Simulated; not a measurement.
**How many bands does the GW gap of Ge2Sb2Te5 (P-3m1) need?**

Aim: see how the G0W0 gap of Ge2Sb2Te5 (P-3m1) on PBE moves with empty bands and screening cutoff, and what each rung costs.

Program: an electronic-structure code. Level of theory: G0W0 on PBE, plane waves, PAW; PAW set soft_1. Results are calculated unless marked as measured.

Report form: the programs' logs are mostly left out.

## (1) Starting point

It takes space group P-3m1 (No. 164, trigonal). The conventional cell has a = 4.294 Å, b = 4.294 Å, c = 17.101 Å, α = 90.00°, β = 90.00°, γ = 120.00°. Nearest to Ge lie 6 Te at 3.00 to 3.04 Å. Sb has 6 Te at 3.01 to 3.20 Å nearest. Te has 6 Ge at 3.04 Å nearest. Nearest to Te lie 3 Ge at 3.00 Å and 3 Sb at 3.20 Å. Nearest to Te lie 3 Sb at 3.01 Å. Farther neighbours and most contacts between anions are not listed.

Structure file:

```cif
data_structure
_symmetry_space_group_name_H-M 'P 1'
_symmetry_Int_Tables_number 1
_cell_length_a 4.2941
_cell_length_b 4.2941
_cell_length_c 17.1013
_cell_angle_alpha 90.000
_cell_angle_beta 90.000
_cell_angle_gamma 120.000
_cell_volume 273.09
loop_
_atom_site_label
_atom_site_type_symbol
_atom_site_fract_x
_atom_site_fract_y
_atom_site_fract_z
_atom_site_occupancy
Ge1 Ge 0.33333 0.66667 0.89711 1
Ge2 Ge 0.66667 0.33333 0.10290 1
Sb3 Sb 0.00000 0.00000 0.67993 1
Sb4 Sb 0.00000 0.00000 0.32007 1
Te5 Te 0.00000 0.00000 0.00000 1
Te6 Te 0.66667 0.33333 0.79846 1
Te7 Te 0.33333 0.66667 0.20154 1
Te8 Te 0.33333 0.66667 0.58011 1
Te9 Te 0.66667 0.33333 0.41989 1
```

The cell and positions are those that the Materials Project relaxed with its own functionals (PBE, PBE+U or r2SCAN), kept fixed. Spin-orbit coupling is left out unless a step names it.

## (2) 168 empty bands, screening to 42 eV

G0W0 replaces the xc potential by the self-energy, built once from these orbitals. Only a window of levels is corrected, while the sums run over the empty bands that the input names. This step takes PAW set soft_1 files.

Contents of input.yaml:

```yaml
crystal:
  lattice:
    - [4.2940644248, 0.0, 0.0]
    - [-2.1470322124, 3.7187688774, 0.0]
    - [0.0, 0.0, 17.101346]
  atoms:
    - { symbol: Ge, position: [0.33333333, 0.66666667, 0.897105] }
    - { symbol: Ge, position: [0.66666667, 0.33333333, 0.102895] }
    - { symbol: Sb, position: [0.0, 0.0, 0.679932] }
    - { symbol: Sb, position: [0.0, 0.0, 0.320068] }
    - { symbol: Te, position: [0.0, 0.0, 0.0] }
    - { symbol: Te, position: [0.66666667, 0.33333333, 0.798458] }
    - { symbol: Te, position: [0.33333333, 0.66666667, 0.201542] }
    - { symbol: Te, position: [0.33333333, 0.66666667, 0.580108] }
    - { symbol: Te, position: [0.66666667, 0.33333333, 0.419892] }
kpoints:
  mp_grid: { grid: [6, 6, 2] }
hamiltonian:
  xc: pbe
  pseudopotentials: { kind: paw, paw: { folder: soft_1 } }
scf:
  occupations: { method: fixed }
gw:
  n_empty_bands: 168
  ecut_chi: 42
  qp_bands: [v3, c3]
  qp_kpoints: band_edges
  screening: { model: contour_deformation }
```

Started as:

```console
$ dft run input.yaml --threads 3 --pin off --max-ram 92160MiB --backend cuda --events-out ev --progress --plain --runs-dir out --devices 1 --max-vram 13GiB
```

Run time: 65 s. Hardware: 1 × NVIDIA H100 80GB HBM3 (shared by 6 runs) with 3 threads of AMD EPYC 7R13 (Zen 3), shared host; peak memory 1.6 GiB; 98 s of CPU time.

This step gave:

| Quantity | Value |
| --- | --- |
| bands summed | 237 |
| RPA ε∞ on this mesh (eigenvalues) | 56.50, 137.9, 137.9 |
| plane waves in the screening matrix | 163 |
| q-points in the mesh | 72 |
| G0W0 gap on the mesh | 0.2325 eV |
| k of the valence top | 0, 0, 0 |
| k of the conduction bottom | 0, 0, 0 |
| starting gap on the mesh | 0.2749 eV |
| Z at the valence top | 0.7498 |
| Z at the conduction bottom | 0.7472 |
| least direct G0W0 gap on the computed points | 0.2325 eV |

The gap on the mesh goes from 0.27 eV to 0.23 eV, a correction of −0.04 eV. Between the two edge states, bare exchange in place of the xc potential would open the gap by 2.77 eV, and correlation takes back 2.81 eV.

## (3) 477 empty bands, screening to 84 eV

Another rung: the empty bands reach about as high as the screening cutoff, so the two stay in balance.

Changes to input.yaml since step 2:

```diff
@@ -23,4 +23,4 @@
 gw:
-  n_empty_bands: 168
-  ecut_chi: 42
+  n_empty_bands: 477
+  ecut_chi: 84
   qp_bands: [v3, c3]
```

Run time: 1.7 min. Hardware: 1 × NVIDIA H100 80GB HBM3 (shared by 6 runs) with 3 threads; peak memory 2.6 GiB.

Numbers from this step:

| Item | Value |
| --- | --- |
| bands summed | 546 |
| RPA ε∞ on this mesh (eigenvalues) | 55.06, 134.1, 134.1 |
| plane waves in the screening matrix | 463 |
| q-points in the mesh | 72 |
| G0W0 gap on the mesh | 0.3226 eV |
| k of the valence top | 0, 0, 0 |
| k of the conduction bottom | 0, 0, 0 |
| starting gap on the mesh | 0.2749 eV |
| Z at the valence top | 0.7444 |
| Z at the conduction bottom | 0.7430 |
| least direct G0W0 gap on the computed points | 0.3226 eV |

Against the run with 6×6×2 mesh, 168 empty bands, screening to 42 eV, PAW set soft_1 files, the gap moves by +0.09 eV.

## (4) 1027 empty bands, screening to 140 eV

Changes to input.yaml since step 3:

```diff
@@ -23,4 +23,4 @@
 gw:
-  n_empty_bands: 477
-  ecut_chi: 84
+  n_empty_bands: 1027
+  ecut_chi: 140.0
   qp_bands: [v3, c3]
```

Elapsed: 5 min, on 1 × NVIDIA H100 80GB HBM3 (shared by 6 runs) with 3 threads; peak memory 5.3 GiB.

This step gave:

```
bands summed                                 : 1096
RPA ε∞ on this mesh (eigenvalues)            : 55.05, 134.1, 134.1
plane waves in the screening matrix          : 999
G0W0 gap on the mesh                         : 0.3756 eV
k of the valence top                         : 0, 0, 0
k of the conduction bottom                   : 0, 0, 0
starting gap on the mesh                     : 0.2749 eV
least direct G0W0 gap on the computed points : 0.3756 eV
```

Against the run with 6×6×2 mesh, 477 empty bands, screening to 84 eV, PAW set soft_1 files, the gap moves by +0.05 eV.

## (5) Changing the k mesh: 6×6×1 mesh, 477 empty bands, screening to 84 eV, PAW set soft_1 files

Only the mesh changes. It samples the long-range screening, which converges on its own terms. Bands and cutoff differ from the step before, so it is read against an earlier run that matches them.

Changes to input.yaml since step 4:

```diff
@@ -16,3 +16,3 @@
 kpoints:
-  mp_grid: { grid: [6, 6, 2] }
+  mp_grid: { grid: [6, 6, 1] }
 hamiltonian:
@@ -23,4 +23,4 @@
 gw:
-  n_empty_bands: 1027
-  ecut_chi: 140.0
+  n_empty_bands: 477
+  ecut_chi: 84
   qp_bands: [v3, c3]
```

Elapsed: 49 s, on 1 × NVIDIA H100 80GB HBM3 (shared by 6 runs) with 3 threads; peak memory 1.9 GiB; 74 s of CPU time.

Numbers from this step:

* bands summed: 546
* RPA ε∞ on this mesh (eigenvalues): 59.40, 214.0, 214.0
* plane waves in the screening matrix: 463
* G0W0 gap on the mesh: 0.3143 eV
* k of the valence top: 0, 0, 0
* k of the conduction bottom: 0, 0, 0
* starting gap on the mesh: 0.2744 eV
* least direct G0W0 gap on the computed points: 0.3143 eV

Against the run with 6×6×2 mesh, 477 empty bands, screening to 84 eV, PAW set soft_1 files, the gap moves by −0.008 eV.

## (6) Changing the frequency model: 6×6×2 mesh, 1027 empty bands, screening to 140 eV, plasmon pole, PAW set soft_1 files

A plasmon pole stands in for the full frequency dependence of the screening; this run shows what that costs in accuracy. Bands and cutoff differ from the step before, so it is read against an earlier run that matches them.

Changes to input.yaml since step 5:

```diff
@@ -16,3 +16,3 @@
 kpoints:
-  mp_grid: { grid: [6, 6, 1] }
+  mp_grid: { grid: [6, 6, 2] }
 hamiltonian:
@@ -23,6 +23,6 @@
 gw:
-  n_empty_bands: 477
-  ecut_chi: 84
+  n_empty_bands: 1027
+  ecut_chi: 140.0
   qp_bands: [v3, c3]
   qp_kpoints: band_edges
-  screening: { model: contour_deformation }
+  screening: { model: godby_needs }
```

The job ended after 3.7 min (1 × NVIDIA H100 80GB HBM3 (shared by 6 runs) with 3 threads; peak memory 13 GiB).

This step gave:

- bands summed: 1096
- plasmon-pole fit frequency: 26.40 eV
- RPA ε∞ on this mesh (eigenvalues): 55.05, 134.1, 134.1
- plane waves in the screening matrix: 999
- G0W0 gap on the mesh: 0.3095 eV
- k of the valence top: 0, 0, 0
- k of the conduction bottom: 0, 0, 0
- starting gap on the mesh: 0.2749 eV
- least direct G0W0 gap on the computed points: 0.3095 eV

Against the run with 6×6×2 mesh, 1027 empty bands, screening to 140 eV, PAW set soft_1 files, the gap moves by −0.07 eV.

## (7) Side by side

Times are wall times on 1 × NVIDIA H100 80GB HBM3 (shared by 6 runs) with 3 threads of AMD EPYC 7R13 (Zen 3), shared host, good to a factor of about two.

```tsv
mesh	files	frequency	bands summed	cutoff (eV)	start (eV)	G0W0 (eV)	time	host memory (GiB)
6×6×2	PAW set soft_1	contour deformation	237	42	0.275	0.233	65 s	1.6
6×6×2	PAW set soft_1	contour deformation	546	84	0.275	0.323	1.7 min	2.6
6×6×2	PAW set soft_1	contour deformation	1096	140	0.275	0.376	5 min	5.3
6×6×1	PAW set soft_1	contour deformation	546	84	0.274	0.314	49 s	1.9
6×6×2	PAW set soft_1	plasmon pole	1096	140	0.275	0.310	3.7 min	13
```

The parts of the quasiparticle energy at the two band edges (eV; QP = start + Σx + Σc − Vxc):

```tsv
run	edge	start	Σx	Σc	Vxc	Z	QP
237 bands	valence top	9.23	-14.28	0.37	-14.29	0.75	9.61
237 bands	conduction bottom	9.51	-9.74	-2.44	-12.52	0.75	9.84
546 bands	valence top	9.23	-14.28	-0.08	-14.29	0.74	9.16
546 bands	conduction bottom	9.51	-9.74	-2.80	-12.52	0.74	9.48
1096 bands	valence top	9.23	-14.28	-0.30	-14.29	0.74	8.94
1096 bands	conduction bottom	9.51	-9.74	-2.97	-12.52	0.74	9.32
```

## (8) Outcome

```
237 bands, 42 eV   : 0.233 eV
546 bands, 84 eV   : 0.323 eV
1096 bands, 140 eV : 0.376 eV
mesh and start     : 6×6×2, PBE
```

What this shows: From 237 to 1096 bands the gap moves by +0.14 eV while the time grows 4.6-fold. Σc changes by −0.67 eV at the valence top and −0.52 eV at the conduction bottom, so the levels themselves move more than the gap between them. On the 6×6×1 mesh in place of 6×6×2 the gap differs by −0.01 eV, of which −0.0004 eV is already in the start. The plasmon-pole model gives −0.07 eV against contour deformation, 66 % of the correction. The 6×6×2 mesh is coarse for this cell (its supercell is 26 Å along the shortest edge). The RPA ε∞ on it, from the PBE start, is 55.05 and 134.09; such meshes misread the long-range screening, most where the gap is narrow. With atoms this heavy and so narrow a gap, spin-orbit coupling can invert the bands. These scalar-relativistic gaps are then model values, not to be set against experiment, and a spin-orbit change taken from DFT can't simply be added. On this mesh the RPA ε∞ passes 90, more than nearly any semiconductor shows; a coarse mesh does this where one point with a narrow direct gap carries much weight. The screening is then too strong, and the G0W0 gap should not be taken as the material's. The program marks a band-edge row as in doubt, so the gap is less sure than its digits.

[Paths, hosts, dates, memory and timing lines, banners, echoed tables and standing remarks are left out of the program output.]

[Logs are printed without paths, hosts, clocks, repeated set-up lines and the standing remarks that a program may print on its own settings, such as how far it seeks lower states.]

[Runs of the session that timed out or met a known fault of the program may be left out.]

[Cells called generated may have been cut or substituted from an entry of the Crystallography Open Database or the Materials Project.]

[Hosts, paths, dates, database ids (printed as entryN), source tags and the programs' standing remarks are cut or masked in the printed files.]
